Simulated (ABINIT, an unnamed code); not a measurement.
**A GW run on KRb2ScF6 (Fm-3m) in ABINIT, with inputs changed**

What do changed inputs do to GW on KRb2ScF6 (Fm-3m)?

Main program and level: ABINIT 10.8.3; LDA and many-body steps on it, plane waves.

### 1. The structure

The structure is cubic, space group Fm-3m (No. 225). Conventional cell: a = 9.019 Å, b = 9.019 Å, c = 9.019 Å, α = 90.00°, β = 90.00°, γ = 90.00°. Nearest to K lie 6 F at 2.53 Å. Nearest to Rb lie 12 F at 3.20 Å. Nearest to Sc lie 6 F at 1.98 Å. F has 1 Sc at 1.98 Å and 1 K at 2.53 Å and 4 Rb at 3.20 Å nearest. Farther neighbours and most contacts between anions are not listed.

Structure file:

```cif
data_structure
_symmetry_space_group_name_H-M 'P 1'
_symmetry_Int_Tables_number 1
_cell_length_a 6.3774
_cell_length_b 6.3774
_cell_length_c 6.3774
_cell_angle_alpha 60.000
_cell_angle_beta 60.000
_cell_angle_gamma 60.000
_cell_volume 183.41
loop_
_atom_site_label
_atom_site_type_symbol
_atom_site_fract_x
_atom_site_fract_y
_atom_site_fract_z
_atom_site_occupancy
K1 K 0.50000 0.50000 0.50000 1
Rb2 Rb 0.25000 0.25000 0.25000 1
Rb3 Rb 0.75000 0.75000 0.75000 1
Sc4 Sc 0.00000 0.00000 0.00000 1
F5 F 0.78000 0.22000 0.22000 1
F6 F 0.22000 0.78000 0.22000 1
F7 F 0.22000 0.78000 0.78000 1
F8 F 0.78000 0.22000 0.78000 1
F9 F 0.22000 0.22000 0.78000 1
F10 F 0.78000 0.78000 0.22000 1
```

The cell and positions come from the Crystallography Open Database and are kept as given unless a step says otherwise.

### 2. Screening, 2×2×2 mesh, 193 bands, screening to 141.5 eV

This step: ABINIT 10.8.3; RPA screening on LDA, plane waves, norm-conserving pseudopotentials.

The RPA dielectric matrix is built and inverted for each q.

run.abi

```
acell 3*1.0 Angstrom
rprim 
  0.000000000000 4.509500000000 4.509500000000
  4.509500000000 0.000000000000 4.509500000000
  4.509500000000 4.509500000000 0.000000000000
ntypat 4
znucl 19 37 21 9
natom 10
typat 1 2 2 3 4 4 4 4 4 4
xred 
  0.500000000000 0.500000000000 0.500000000000
  0.250000000000 0.250000000000 0.250000000000
  0.750000000000 0.750000000000 0.750000000000
  0.000000000000 -0.000000000000 0.000000000000
  0.780000000000 0.220000000000 0.220000000000
  0.220000000000 0.780000000000 0.220000000000
  0.220000000000 0.780000000000 0.780000000000
  0.780000000000 0.220000000000 0.780000000000
  0.220000000000 0.220000000000 0.780000000000
  0.780000000000 0.780000000000 0.220000000000
pp_dirpath "pseudos"
pseudos "K.upf, Rb.upf, Sc.upf, F.upf"
ecut 36
ngkpt 2 2 2
nshiftk 1
shiftk 0 0 0
kptopt 1
chksymbreak 0
istwfk *1
occopt 1
irdwfk 1
optdriver 3
nband 193
ecuteps 5.2
inclvkb 2
awtr 1
symchi 1
indata_prefix "in"
outdata_prefix "out"
tmpdata_prefix "tmp"
```

Command:

```sh
OMP_NUM_THREADS=1 mpirun -n 8 abinit run.abi > log
```

The log of the run:

```text
.Version 10.8.3 of ABINIT. v10.8.2 released Aug 2026.

 Symmetries : space group Fm -3 m (#225); Bravais cF (face-center cubic)
[... echo of the input left out ...]
== DATASET  1 ==================================================================
-   mpi_nproc: 8, omp_nthreads: 1 (-1 if OMP is not activated)

--- !DatasetInfo
iteration_state: {dtset: 1, }
dimensions: {natom: 10, nkpt: 3, mband: 193, nsppol: 1, nspinor: 1, nspden: 1, mpw: 12776, }
cutoff_energies: {ecut:  36.0, pawecutdg:  -1.0, }
electrons: {nelect:   8.00000000E+01, charge:   0.00000000E+00, occopt:   1.00000000E+00, tsmear:   1.00000000E-02, }

 SCREENING: Calculation of the susceptibility and dielectric matrices

 Based on a program developped by R.W. Godby, V. Olevano, G. Onida, and L. Reining.
 Incorporated in ABINIT by V. Olevano, G.-M. Rignanese, and M. Torrent.
.Using double precision arithmetic ; gwpc =  8

[... cell and pseudopotentials left out ...]
--------------------------------------------------------------------------------

 ==== K-mesh for the wavefunctions ====
 Number of points in the irreducible wedge :     3
[... list of points left out ...]
 Together with 48 symmetry operations and time-reversal symmetry
 yields     8 points in the full Brillouin Zone.

 ==== Q-mesh for the screening function ====
 Number of points in the irreducible wedge :     3
[... list of points left out ...]
 Together with 48 symmetry operations and time-reversal symmetry
 yields     8 points in the full Brillouin Zone.

 setmesh: FFT mesh size selected  =    45x   45x   45
          total number of points  =        91125

 vcoul_init : cutoff-mode = AUXILIARY_FUNCTION
 q-points for optical limit:   1
     1)      0.000010    0.000020    0.000030

- screening: taking advantage of time-reversal symmetry
- Maximum band index for partially occupied states nbvw = 40
- Remaining bands to be divided among processors   nbcw = 153
- Number of bands treated by each node ~19

 Number of electrons calculated from density =   80.0000; Expected =   80.0000
 average of density, n =  0.064637
 r_s =    1.5458
 omega_plasma =   24.5242 [eV]

 calculating chi0 at frequencies [eV] :
  1    0.000000E+00    0.000000E+00
  2    0.000000E+00    2.452419E+01

--------------------------------------------------------------------------------
  q-point number  1        q = ( 0.000000, 0.000000, 0.000000) [r.l.u.]
--------------------------------------------------------------------------------
[... chi0 elements left out ...]
 For q-point:  0.000010 0.000020 0.000030
  dielectric constant =   2.0758
  dielectric constant without local fields =   2.3067

  Average fulfillment of the sum rule on Im[epsilon] for q-point    1 :     49.83  [%]
[... wings left out ...]
  q-point number  2        q = ( 0.500000, 0.000000, 0.000000) [r.l.u.]
--------------------------------------------------------------------------------
[... chi0 elements left out ...]
  Average fulfillment of the sum rule on Im[epsilon] for q-point    2 :     54.57  [%]

 [... 1 further q-points ...]
```

The job ended after 56 s (8 MPI ranks of Intel Xeon 6975P-C (Granite Rapids), shared host; peak memory 4.4 GiB; 7.4 min of CPU time).

This step gave:

| Quantity | Value |
| --- | --- |
| ε∞ with local fields, on this mesh, along the program's q direction | 2.076 |
| the same without local fields | 2.307 |
| plasma frequency | 24.52 eV |
| plane waves in the screening matrix | 725 |

Local fields lower ε∞ by 10 %. On a Γ-centred mesh this coarse the value itself is usually too large, while a short band sum pulls it down.

### 3. Base

The self-energy is evaluated for the states that the input lists, and the levels follow from it, in one-shot runs by the linearised quasiparticle equation.

This step: G0W0 on LDA, plane waves, norm-conserving pseudopotentials.

run.abi: that of step 2 with these lines changed.

```diff
@@ -31,8 +31,15 @@
 irdwfk 1
-optdriver 3
+optdriver 4
 nband 193
+gwcalctyp 0
+ecutsigx 36
+symsigma 1
+nkptgw 1
+kptgw 
+  0.0000000000 0.0000000000 0.0000000000
+bdgw 
+  38 44
 ecuteps 5.2
-inclvkb 2
-awtr 1
-symchi 1
+irdscr 1
+ppmodel 1
 indata_prefix "in"
```

The log of the run:

```text
.Version 10.8.3 of ABINIT. v10.8.2 released Aug 2026.

 Symmetries : space group Fm -3 m (#225); Bravais cF (face-center cubic)
[... echo of the input left out ...]
== DATASET  1 ==================================================================
-   mpi_nproc: 8, omp_nthreads: 1 (-1 if OMP is not activated)

--- !DatasetInfo
iteration_state: {dtset: 1, }
dimensions: {natom: 10, nkpt: 3, mband: 193, nsppol: 1, nspinor: 1, nspden: 1, mpw: 12776, }
cutoff_energies: {ecut:  36.0, pawecutdg:  -1.0, }
electrons: {nelect:   8.00000000E+01, charge:   0.00000000E+00, occopt:   1.00000000E+00, tsmear:   1.00000000E-02, }

 SIGMA: Calculation of the GW corrections

 Based on a program developped by R.W. Godby, V. Olevano, G. Onida, and L. Reining.
 Incorporated in ABINIT by V. Olevano, G.-M. Rignanese, and M. Torrent.
.Using double precision arithmetic ; gwpc =  8

[... cell and pseudopotentials left out ...]
--------------------------------------------------------------------------------

 ==== K-mesh for the wavefunctions ====
 Number of points in the irreducible wedge :     3
[... list of points left out ...]
 Together with 48 symmetry operations and time-reversal symmetry
 yields     8 points in the full Brillouin Zone.

 ==== Q-mesh for screening function ====
 Number of points in the irreducible wedge :     3
[... list of points left out ...]
 Together with 48 symmetry operations and time-reversal symmetry
 yields     8 points in the full Brillouin Zone.

 vcoul_init : cutoff-mode = AUXILIARY_FUNCTION
 q-points for optical limit:   1
     1)      0.000010    0.000020    0.000030
 setmesh: FFT mesh size selected  =    72x   72x   72
          total number of points  =       373248

 Number of electrons calculated from density =   80.0000; Expected =   80.0000
 average of density, n =  0.064637
 r_s =    1.5458
 omega_plasma =   24.5242 [eV]

 === KS Band Gaps ===
  >>>> For spin  1
   Minimum direct gap =   6.2485 [eV], located at k-point      :   0.0000  0.0000  0.0000
   Fundamental gap    =   6.2485 [eV], Top of valence bands at :   0.0000  0.0000  0.0000
                                       Bottom of conduction at :   0.0000  0.0000  0.0000
 SIGMA fundamental parameters:
 PLASMON POLE MODEL  1
 number of plane-waves for SigmaX                12675
 number of plane-waves for SigmaC and W            725
 number of plane-waves for wavefunctions         12675
 number of bands                                   193
 number of independent spin polarizations            1
 number of spinorial components                      1
 number of k-points in IBZ                           3
 number of q-points in IBZ                           3
 number of symmetry operations                      48
 number of k-points in BZ                            8
 number of q-points in BZ                            8
 number of frequencies for dSigma/dE                 9
 frequency step for dSigma/dE [eV]                0.25
 number of omega for Sigma on real axis              0
 max omega for Sigma on real axis  [eV]           0.00
 zcut for avoiding poles [eV]                     0.10

 EPSILON^-1 parameters (SCR file):
 dimension of the eps^-1 matrix on file            725
 dimension of the eps^-1 matrix used               725
 number of plane-waves for wavefunctions         12675
 number of bands                                   193
 number of q-points in IBZ                           3
 number of frequencies                               2
 number of real frequencies                          1
 number of imag frequencies                          1

 matrix elements of self-energy operator (all in [eV])

 Perturbative Calculation

--- !SelfEnergy_ee
iteration_state: {dtset: 1, }
kpoint     : [   0.000,    0.000,    0.000, ]
spin       : 1
KS_gap     :    6.248
QP_gap     :    9.826
Delta_QP_KS:    3.578
data: !SigmaeeData |
     Band     E0 <VxcDFT>   SigX SigC(E0)      Z dSigC/dE  Sig(E)    E-E0       E
       38  -1.466 -22.167 -29.504   5.243   0.801  -0.248 -23.844  -1.677  -3.144
       39  -1.466 -22.167 -29.504   5.243   0.801  -0.248 -23.844  -1.677  -3.144
       40  -1.466 -22.167 -29.504   5.243   0.801  -0.248 -23.844  -1.677  -3.144
       41   4.782  -8.792  -4.068  -2.603   0.897  -0.115  -6.891   1.901   6.683
       42   6.042 -17.944  -9.843  -3.643   0.835  -0.197 -14.220   3.724   9.767
       43   6.042 -17.944  -9.843  -3.643   0.835  -0.197 -14.220   3.724   9.767
       44   6.042 -17.944  -9.843  -3.643   0.835  -0.197 -14.220   3.724   9.767

== END DATASET(S) ==============================================================
================================================================================

 -outvars: echo values of variables after computation  --------
           etotal      0.0000000000E+00
            nband         193
             nkpt           3
          spgroup         225
 [... the other variables as echoed above ...]

 Calculation completed.
```

Run time: 16 s. Hardware: 8 MPI ranks; peak memory 3.3 GiB.

Numbers from this step:

- G0W0 gap on the points computed: 9.827 eV
- starting gap on the mesh: 6.248 eV
- k of the valence top: 0, 0, 0
- k of the conduction bottom: 0, 0, 0
- Z at the valence top: 0.801
- Z at the conduction bottom: 0.897
- least direct G0W0 gap on the computed points: 9.827 eV

The gap on the mesh goes from 6.25 eV to 9.83 eV, a correction of +3.58 eV.

### 4. Exchange cutoff

run.abi: that of step 3 with these lines changed.

```diff
@@ -34,3 +34,3 @@
 gwcalctyp 0
-ecutsigx 36
+ecutsigx 72
 symsigma 1
```

The log of the run:

```text
.Version 10.8.3 of ABINIT. v10.8.2 released Aug 2026.

 Symmetries : space group Fm -3 m (#225); Bravais cF (face-center cubic)
[... echo of the input left out ...]
== DATASET  1 ==================================================================
-   mpi_nproc: 8, omp_nthreads: 1 (-1 if OMP is not activated)

--- !DatasetInfo
iteration_state: {dtset: 1, }
dimensions: {natom: 10, nkpt: 3, mband: 193, nsppol: 1, nspinor: 1, nspden: 1, mpw: 12776, }
cutoff_energies: {ecut:  36.0, pawecutdg:  -1.0, }
electrons: {nelect:   8.00000000E+01, charge:   0.00000000E+00, occopt:   1.00000000E+00, tsmear:   1.00000000E-02, }

 SIGMA: Calculation of the GW corrections

 Based on a program developped by R.W. Godby, V. Olevano, G. Onida, and L. Reining.
 Incorporated in ABINIT by V. Olevano, G.-M. Rignanese, and M. Torrent.
.Using double precision arithmetic ; gwpc =  8

[... cell and pseudopotentials left out ...]
--------------------------------------------------------------------------------

 ==== K-mesh for the wavefunctions ====
 Number of points in the irreducible wedge :     3
[... list of points left out ...]
 Together with 48 symmetry operations and time-reversal symmetry
 yields     8 points in the full Brillouin Zone.

 ==== Q-mesh for screening function ====
 Number of points in the irreducible wedge :     3
[... list of points left out ...]
 Together with 48 symmetry operations and time-reversal symmetry
 yields     8 points in the full Brillouin Zone.

 vcoul_init : cutoff-mode = AUXILIARY_FUNCTION
 q-points for optical limit:   1
     1)      0.000010    0.000020    0.000030
 setmesh: FFT mesh size selected  =    80x   80x   80
          total number of points  =       512000

 Number of electrons calculated from density =   80.0000; Expected =   80.0000
[...]
number of q-points in BZ                            8
 number of frequencies for dSigma/dE                 9
 frequency step for dSigma/dE [eV]                0.25
 number of omega for Sigma on real axis              0
 max omega for Sigma on real axis  [eV]           0.00
 zcut for avoiding poles [eV]                     0.10

 EPSILON^-1 parameters (SCR file):
 dimension of the eps^-1 matrix on file            725
 dimension of the eps^-1 matrix used               725
 number of plane-waves for wavefunctions         12675
 number of bands                                   193
 number of q-points in IBZ                           3
 number of frequencies                               2
 number of real frequencies                          1
 number of imag frequencies                          1

 matrix elements of self-energy operator (all in [eV])

 Perturbative Calculation

--- !SelfEnergy_ee
iteration_state: {dtset: 1, }
kpoint     : [   0.000,    0.000,    0.000, ]
spin       : 1
KS_gap     :    6.248
QP_gap     :    9.834
Delta_QP_KS:    3.585
data: !SigmaeeData |
     Band     E0 <VxcDFT>   SigX SigC(E0)      Z dSigC/dE  Sig(E)    E-E0       E
       38  -1.466 -22.167 -29.513   5.243   0.801  -0.248 -23.851  -1.685  -3.151
       39  -1.466 -22.167 -29.513   5.243   0.801  -0.248 -23.851  -1.685  -3.151
       40  -1.466 -22.167 -29.513   5.243   0.801  -0.248 -23.851  -1.685  -3.151
       41   4.782  -8.792  -4.069  -2.603   0.897  -0.115  -6.891   1.901   6.683
       42   6.042 -17.944  -9.846  -3.643   0.835  -0.197 -14.222   3.722   9.764
       43   6.042 -17.944  -9.846  -3.643   0.835  -0.197 -14.222   3.722   9.764
       44   6.042 -17.944  -9.846  -3.643   0.835  -0.197 -14.222   3.722   9.764

== END DATASET(S) ==============================================================
================================================================================

 -outvars: echo values of variables after computation  --------
           etotal      0.0000000000E+00
            nband         193
             nkpt           3
          spgroup         225
 [... the other variables as echoed above ...]

 Calculation completed.
```

Run time: 17 s. Hardware: 8 MPI ranks; peak memory 5 GiB.

This step gave:

```yaml
g0w0_gap_on_the_points_computed: 9.834 eV
starting_gap_on_the_mesh: 6.248 eV
k_of_the_valence_top: 0, 0, 0
k_of_the_conduction_bottom: 0, 0, 0
z_at_the_valence_top: 0.801
z_at_the_conduction_bottom: 0.897
least_direct_g0w0_gap_on_the_computed_points: 9.834 eV
```

(Continued in part 2 of 2.)

[Paths, hosts, dates, memory and timing lines, banners, echoed tables and standing remarks are left out of the program output.]

[Logs are printed without paths, hosts, clocks, repeated set-up lines and the standing remarks that a program may print on its own settings, such as how far it seeks lower states.]

[Runs of the session that timed out or met a known fault of the program may be left out.]

[Hosts, paths, dates, database ids (printed as entryN), source tags and the programs' standing remarks are cut or masked in the printed files.]

[G0W0 gaps are taken among the corrected bands and points alone; a level outside them can change the order at an edge.]

[Where the unnamed code stands beside ABINIT at settings called matched, ABINIT's density can come from a denser mesh and the files from another edition; pairs whose starting gaps differed by over 0.03 eV were left out, so agreement reads better than it is.]
